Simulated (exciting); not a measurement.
The Mg K edge of atom 1 in MgF2, space group Pnnm, with 6 F at 2.02 Å (octahedral, site symmetry 2/m), was computed at 2 levels: exchange and screened direct term (singlet BSE) and independent particles. Common settings: exciting, all-electron LAPW+lo, LDA, 3×3×5 shifted k points, 25 conduction bands, |G+q| up to 3 bohr⁻¹, full RPA screening with nempty = 50, Lorentzian half width 0.45 eV.

Energy from the Kohn–Sham onset, core level to the lowest empty state found on the meshes used; all runs on one relative scale:

| E (eV) | run 1 | run 2 |
| --- | --- | --- |
| -4.5 | 0.01 | 0.05 |
| -4.0 | 0.01 | 0.05 |
| -3.5 | 0.01 | 0.06 |
| -3.0 | 0.01 | 0.08 |
| -2.5 | 0.02 | 0.11 |
| -2.0 | 0.02 | 0.15 |
| -1.5 | 0.02 | 0.22 |
| -1.0 | 0.02 | 0.40 |
| -0.5 | 0.02 | 0.82 |
| 0.0 | 0.03 | 1.29 |
| 0.5 | 0.04 | 1.68 |
| 1.0 | 0.05 | 1.88 |
| 1.5 | 0.06 | 1.98 |
| 2.0 | 0.09 | 1.74 |
| 2.5 | 0.11 | 1.73 |
| 3.0 | 0.16 | 1.57 |
| 3.5 | 0.20 | 1.31 |
| 4.0 | 0.27 | 1.18 |
| 4.5 | 0.35 | 1.32 |
| 5.0 | 0.50 | 1.52 |
| 5.5 | 0.60 | 1.55 |
| 6.0 | 0.56 | 1.40 |
| 6.5 | 0.58 | 1.32 |
| 7.0 | 0.58 | 1.32 |
| 7.5 | 0.57 | 1.13 |
| 8.0 | 0.62 | 0.87 |
| 8.5 | 0.76 | 0.64 |
| 9.0 | 0.87 | 0.53 |
| 9.5 | 1.10 | 0.51 |
| 10.0 | 1.64 | 0.51 |
| 10.5 | 2.21 | 0.44 |
| 11.0 | 2.01 | 0.44 |
| 11.5 | 1.51 | 0.47 |
| 12.0 | 1.38 | 0.46 |
| 12.5 | 1.32 | 0.42 |
| 13.0 | 1.32 | 0.40 |
| 13.5 | 1.34 | 0.39 |
| 14.0 | 1.30 | 0.39 |
| 14.5 | 1.07 | 0.39 |
| 15.0 | 0.85 | 0.30 |
| 15.5 | 0.94 | 0.26 |
| 16.0 | 1.05 | 0.27 |
| 16.5 | 0.96 | 0.26 |
| 17.0 | 0.81 | 0.24 |
| 17.5 | 0.79 | 0.24 |
| 18.0 | 0.74 | 0.27 |
| 18.5 | 0.66 | 0.34 |
| 19.0 | 0.55 | 0.39 |

Which run is which, and why?

Run 1: independent particles; highest local maximum in the window at 10.6 eV. Run 2: exchange and screened direct term (singlet BSE); highest local maximum in the window at 1.3 eV. The attractive direct term pulls weight down: the curves pass 0.30 at 4.3 and -1.2 eV in the order of the runs. Fine structure above the first lines is partly noise of the 45-point mesh.

Measured cost of this study's runs, whether or not they are used above (exciting, LDA, LAPW, MgF2, 6 atoms), on shared hosts:

| run | k-mesh | empty bands | hardware | runs | wall time |
| --- | --- | --- | --- | --- | --- |
| SCF | 4×3×5 | – | 2 MPI ranks of Arm Neoverse V1 | 2 | 1.8 to 2.1 min each |
| core-level BSE | 3×3×5 | 25 | 2 MPI ranks of Arm Neoverse V1 | 1 | 22 min |
| independent-particle core spectrum, from stored matrix elements | 3×3×5 | 25 | 2 threads of Arm Neoverse V1 | 1 | 1.5 s |

Each time is that of one step. Some steps read the files of earlier runs, which need not all be listed here.

[Hosts, paths, dates, database ids (printed as entryN), source tags and the programs' standing remarks are cut or masked in the printed files.]
